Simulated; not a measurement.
# Angle-resolved view of bilayer T-SnS2, part 2 of 2

How far below the vacuum do the levels of bilayer T-SnS2 lie, and where along the normal do they sit?

DFT, PBEsol, plane-wave PAW, default files, scalar-relativistic (the session's first sound run).

So far, ionisation potential, upper face (eV): step 3 (relaxing the atoms) 6.66.

**4. Layer-resolved bands, DOS and potential (continued)**

Simulated valence spectra by photon energy, shown to 13 eV, since a deeper line would dwarf them at some energies; the 100 % can be that line's tail at the edge; this run's widths, added to any smearing of the DOS itself: Gaussian 0.45 eV, Lorentzian 0.2 eV plus 0.08 an eV of depth. Table of intensity by binding energy, zero at the valence-band maximum; values in % of the maximum within 13 eV:

```
binding energy (eV)  21.2 eV  40.8 eV  1486.7 eV  5950 eV  9251.7 eV
                 -1     3.24     3.89       3.75     1.89       1.64
                  0     53.0     44.6       31.2     10.4       7.93
                  1     79.5     72.3       46.9     19.4       16.3
                  2     52.9     50.8       39.2     24.4       22.5
                  3     43.7     42.6       37.5     26.8       25.6
                  4     31.0     32.8       31.5     25.1       24.4
                  5     12.9     22.7       25.5     27.2       30.1
                  6     9.46     24.1       31.8     42.0       50.1
                  7     8.95     20.6       31.6     45.6       56.0
                  8     1.96     9.05       12.4     12.8       14.1
                  9    0.820     10.9       13.4     11.5       11.5
                 10    0.498     23.6       25.7     23.4       23.1
                 11        -     85.8       85.3     84.3       84.1
                 12        -     77.1       81.4     82.0       82.6
```

Maxima picked by a test of local sharpness, so broad peaks and shoulders can be missing; peaks within 0.45 eV of a curve's cut are left out. Valence peaks, by row:

```
photon energy (eV)  binding energy (eV)  height (% of the maximum within 13 eV)  main shell  its share (%)
              21.2                6.662                                    10.1        S 3p          97.62
              21.2                2.362                                    54.3        S 3p          88.08
              21.2               0.4625                                     100        S 3p          98.64
              40.8                20.76                                   382.6       Sn 4d          99.59
              40.8                11.36                                     100        S 3s          91.06
              40.8                5.662                                    25.1        S 3s          54.01
              40.8                2.362                                   51.93        S 3p          74.46
              40.8               0.4625                                    84.9        S 3p          93.17
              1487                20.76                                   731.1       Sn 4d           99.8
              1487                11.41                                     100        S 3s          81.98
              1487                6.712                                   34.89       Sn 5s           49.3
              1487                2.462                                    42.7        S 3p          52.83
              1487               0.4625                                   57.25        S 3p          82.02
              5950                20.76                                   264.6       Sn 4d          99.45
              5950                11.41                                     100        S 3s          84.07
              5950                6.712                                   50.37       Sn 5s          75.99
              5950                4.162                                   25.33       Sn 5p          45.28
              5950                2.562                                   28.87       Sn 5p          48.59
              5950               0.5625                                   19.82        S 3p          52.53
              9252                20.76                                     166       Sn 4d           99.1
              9252                11.41                                     100        S 3s           83.9
              9252                6.712                                   61.81       Sn 5s          81.96
              9252                2.562                                   27.18       Sn 5p           50.9
```

The planar mean, electrostatic potential oscillates, so the rows of the table below give means over windows of 1 Å about each position, cut where the curve ends. Its maxima inside the range that stand out by 2 % of the span (Å: eV): 9.1: -0.957, 11.9: 5.34, 14.7: -0.957. Its minima: 8.0: -5.05, 10.3: -5.11, 13.5: -5.11, 15.8: -5.05.

From the valence-band maximum. Table of planar mean, electrostatic potential by z; means over each step:

```
z (Å)  planar mean, electrostatic potential (eV)
    0                                       6.62
    1                                       6.62
    2                                       6.62
    3                                       6.62
    4                                       6.62
    5                                       6.61
    6                                       6.27
    7                                       1.02
    8                                      -4.71
    9                                      -2.16
   10                                      -4.54
   11                                      -1.27
   12                                       4.55
   13                                      -2.88
   14                                      -3.99
   15                                      -2.62
   16                                      -4.49
   17                                       2.83
   18                                       6.44
   19                                       6.62
   20                                       6.62
   21                                       6.62
   22                                       6.62
   23                                       6.62
```

The intensity has structure finer than the step of the table below, so its rows give means over 2 eV, whole bins alone (the curve runs from -22.7 to 1.46 eV). Peaks (eV: height): S K-beta -0.4: 99.7; S K-beta, E along x -0.5: 88.7; S K-beta, E along y -0.5: 88.7; S K-beta, E along z -0.4: 122; S L2,3 -11.3: 99.8.

Shapes are the site's partial DOS without matrix elements, which overweights lines from ligand s bands. Intensity against emission energy less the core level's binding energy, zero at the valence-band maximum; means over each step; values in % of the unpolarised maximum:

```
emission energy less the core level's binding energy (eV)  S K-beta  S K-beta, E along x  S K-beta, E along y  S K-beta, E along z  S L2,3
                                                      -20     0.385                0.381                0.381                0.393    1.02
                                                      -18     0.270                0.263                0.263                0.285    1.19
                                                      -16     0.355                0.330                0.330                0.406    2.75
                                                      -14     0.818                0.661                0.661                 1.13    15.8
                                                      -12      1.38                 1.20                 1.20                 1.74    69.3
                                                      -10      1.33                 1.37                 1.37                 1.26    25.5
                                                       -8      4.47                 5.41                 5.41                 2.59    4.80
                                                       -6      12.8                 13.1                 13.1                 12.2    11.4
                                                       -4      30.9                 32.6                 32.6                 27.5    7.12
                                                       -2      59.7                 58.3                 58.3                 62.6    5.28
                                                        0      56.8                 50.2                 50.2                 70.2    1.62
```

The spectra weight each projected shell by its atomic cross section (Dirac–Hartree–Slater) and angular factor, for linear light with the analyser at 30° from the polarisation. Broadening, on top of any smearing of the DOS itself: a Gaussian of 0.45 eV and a Lorentzian of 0.2 eV plus 0.08 times the binding energy (full widths), Fermi edge at 300 K. Each atom is damped by exp[−depth/(λ cos θ)], θ = 75° from the normal, λ from the universal curve. Curves are cut 10 eV under the photon energy, above any shell that the free atom's threshold puts out of reach, or at the lower edge of the window: 10.1 eV at 21.2 eV, 22.8 eV at 40.8 eV, 22.8 eV at 1486.7 eV, 22.8 eV at 5950 eV and 22.8 eV at 9251.7 eV. Dipole terms alone, which is rough above 3 keV; no background, satellites or final-state effects.

How the area divides among the shells (%):

```
shell  21.2 eV  40.8 eV  1486.7 eV  5950 eV  9251.7 eV
 S 3s      0.0     17.6       10.2     21.8       27.4
 S 3p     92.5     13.7        5.1      2.4        1.9
Sn 5s      0.0      0.7        2.1      9.8       16.3
Sn 5p      7.4      1.5        1.9      5.4        6.7
Sn 4d      0.0     66.5       80.7     60.6       47.7
```

Regions along c: top from 13.9 to 20.2 Å, middle from 9.9 to 13.9 Å.

States with weight above 0.08 nearest the zero at K of the zone, within the window kept, -7.2 to 6.2 eV (levels that the program groups as degenerate share a row):

```
E (eV)  weight, total  weight, top  weight, middle
 -7.13           1.00         0.37            0.25
 -4.08           2.00         0.56            0.87
 -3.62           2.00         0.72            0.57
 -3.58           1.00         0.27            0.45
 -3.24           1.00         0.28            0.43
 -1.24           2.00         0.64            0.72
 -0.41           2.00         0.57            0.85
  2.14           1.00         0.30            0.40
  2.94           1.00         0.32            0.35
  5.61           2.00         0.71            0.57
```

States with weight above 0.08 nearest the zero at Γ of the zone, within the window kept, -7.2 to 6.2 eV (levels that the program groups as degenerate share a row):

```
E (eV)  weight, total  weight, top  weight, middle
 -1.57           1.00         0.31            0.38
 -0.69           2.00         0.40            1.21
 -0.58           2.00         0.63            0.74
 -0.34           1.00         0.32            0.37
 -0.28           2.00         0.74            0.52
 -0.16           2.00         0.53            0.95
  2.17           1.00         0.34            0.33
  2.94           1.00         0.34            0.31
  3.61           1.00         0.28            0.44
  3.67           1.00         0.33            0.33
```

States with weight above 0.08 nearest the zero at M of the zone, within the window kept, -7.2 to 6.2 eV (levels that the program groups as degenerate share a row):

```
E (eV)  weight, total  weight, top  weight, middle
 -2.65           1.00         0.28            0.44
 -2.52           1.00         0.29            0.42
 -2.36           1.00         0.34            0.33
 -1.94           1.00         0.35            0.31
 -0.92           1.00         0.29            0.42
 -0.60           1.00         0.34            0.33
 -0.57           1.00         0.29            0.42
 -0.25           1.00         0.26            0.48
  1.44           1.00         0.32            0.35
  1.63           1.00         0.34            0.32
```

The largest force component on a free atom is 0.073 eV/Å. The relaxation held a dispersion term that this run leaves out, so the two needn't agree; the term doesn't enter the levels.

**5. With spin–orbit coupling**

This step: DFT, PBEsol, plane-wave PAW, default files, with spin-orbit coupling.

Spin–orbit coupling splits and shifts levels of heavy atoms, so the bands are solved again with spinors.

Input file input.yaml:

```yaml
crystal:
  lattice:
    - [3.6389999998, 0.0, 0.0]
    - [-1.8194999999, 3.1514664442, 0.0]
    - [0.0, 0.0, 23.802]
  atoms:
    - { symbol: S, position: [0.3333333333, 0.6666666667, 0.6787352605] }
    - { symbol: Sn, position: [0.0, 0.0, 0.6168354801] }
    - { symbol: S, position: [0.6666666667, 0.3333333333, 0.5549692832] }
    - { symbol: S, position: [0.3333333333, 0.6666666667, 0.4450307168] }
    - { symbol: Sn, position: [0.0, 0.0, 0.3831645199] }
    - { symbol: S, position: [0.6666666667, 0.3333333333, 0.3212647395] }
kpoints:
  mp_grid: { grid: [12, 12, 1] }
  band_path:
    path:
      - [0.3333333333333, 0.3333333333333, 0.0]
      - [0.0, 0.0, 0.0]
      - [0.5, 0.0, 0.0]
      - [0.3333333333333, 0.3333333333333, 0.0]
    npoints: 20
scf:
  occupations: { method: fermi_dirac, width: 0.02 }
  n_extra_bands: 18
hamiltonian:
  xc: pbesol
  pseudopotentials: { kind: paw_fr }
output:
  forces: true
  write_potential: true
  volumetric_format: []
  fatbands: true
magnetization:
  noncollinear: true
  spin_orbit: true
```

Launch:

```bash
> dft run input.yaml --threads 4 --pin off --max-ram 10240MiB --backend cpu --events-out ev --progress --plain --runs-dir out
```

The job ended after 58 s (4 threads of Intel Xeon Platinum 8559C (Emerald Rapids), shared host; peak memory 1.9 GiB; 3.7 min of CPU time).

This step gave:

```yaml
free_energy: -15445.8040 eV
fermi_energy: 0.5830 eV
gap_on_the_k_mesh: 1.443 eV
gap_on_the_path: 1.418 eV
least_direct_gap_on_the_path: 1.694 eV
valence_top_on_path: 0.0247 eV
ionisation_potential_upper_face: 6.620 eV
upper_vacuum_level_less_the_lowest_empty_level_kohn_sham_affinity: 5.202 eV
ionisation_potential_lower_face: 6.620 eV
```

The electronic bands at the labelled points (eV, zero at the valence-band maximum; v1 is the highest filled band, c1 the lowest empty one):

```
  point     v4     v3     v2     v1    c1    c2    c3    c4
      K  -0.42  -0.42  -0.41  -0.41  2.14  2.14  2.94  2.94
halfway  -0.56  -0.56  -0.02  -0.02  2.80  2.80  2.80  2.80
      Γ  -0.18  -0.18  -0.14  -0.14  2.17  2.17  2.94  2.94
halfway  -0.19  -0.19  -0.08  -0.08  2.25  2.25  2.71  2.71
      M  -0.56  -0.56  -0.25  -0.25  1.44  1.44  1.64  1.64
halfway  -0.60  -0.60  -0.33  -0.33  2.16  2.16  2.35  2.35
      K  -0.42  -0.42  -0.41  -0.41  2.14  2.14  2.94  2.94
```

Side by side:

```
                                                                quantity  this run  base run  difference
                                   ionisation potential, upper face (eV)    6.6201    6.6235    -0.00340
upper vacuum level less the lowest empty level (Kohn–Sham affinity) (eV)    5.2023    5.2085    -0.00620
                                                    gap on the path (eV)    1.4182     1.415     0.00320
                                                  gap on the k-mesh (eV)    1.4429    1.4402     0.00268
```

On this path the gap is indirect, 1.42 eV, with the valence top between K and Γ and the conduction bottom at M. The least direct gap is 1.70 eV.

**6. Results**

```
ionisation potential          : 6.62 eV
electron affinity (Kohn–Sham) : 5.21 eV
```

What this shows: The valence top of bilayer T-SnS2 lies 6.62 eV below the vacuum and the lowest empty level 5.21 eV without spin–orbit coupling (6.62 and 5.20 eV with it). The gap on the path is indirect, from a point between K and Γ to M; with spin–orbit coupling it is indirect, from a point between K and Γ to M, 1.42 eV. At 21.2 eV the valence spectrum has its highest listed peaks within 9.65 eV at 0.5 eV (S 3p) and 2.4 eV (S 3p). At 1486.7 eV the valence spectrum has its highest listed peaks within 13 eV at 0.5 eV (S 3p), 2.5 eV (S 3p), 6.7 eV (mixed, Sn 5s leading) and 11.4 eV (S 3s), and the deeper Sn 4d line at 20.8 eV is higher still (without the spin–orbit splitting that a measurement shows). The shell named is the one with most of the intensity, cross sections included, not always the one with most states there. In the main run, from 1486.7 eV towards hard X-rays the S 3s share grows by 17 points, as its cross section falls more slowly with photon energy than those of the shells it gains on. With spin-orbit coupling on, the ionisation potential stays within 0.02 eV. The in-plane lattice is the parent's, not this functional's own, and band edges are sensitive to such strain. Where the k-mesh misses a band edge that the path finds, ionisation potential and affinity are moved to the path's edges (steps: bands and soc). Semilocal functionals put filled localised shells such as Sn 4d too near the top of the filled states. The affinity uses the Kohn–Sham gap, which is too small, so the true affinity is lower and the true ionisation potential usually higher.

[Logs are printed without paths, hosts, clocks, repeated set-up lines and the standing remarks that a program may print on its own settings, such as how far it seeks lower states.]

[Hosts, paths, dates, database ids (printed as entryN), source tags and the programs' standing remarks are cut or masked in the printed files.]

[Maps of the electrostatic potential energy from the program leave out the sawtooth potential of an applied field or a dipole correction, so their vacuum need not be flat; work functions include it.]
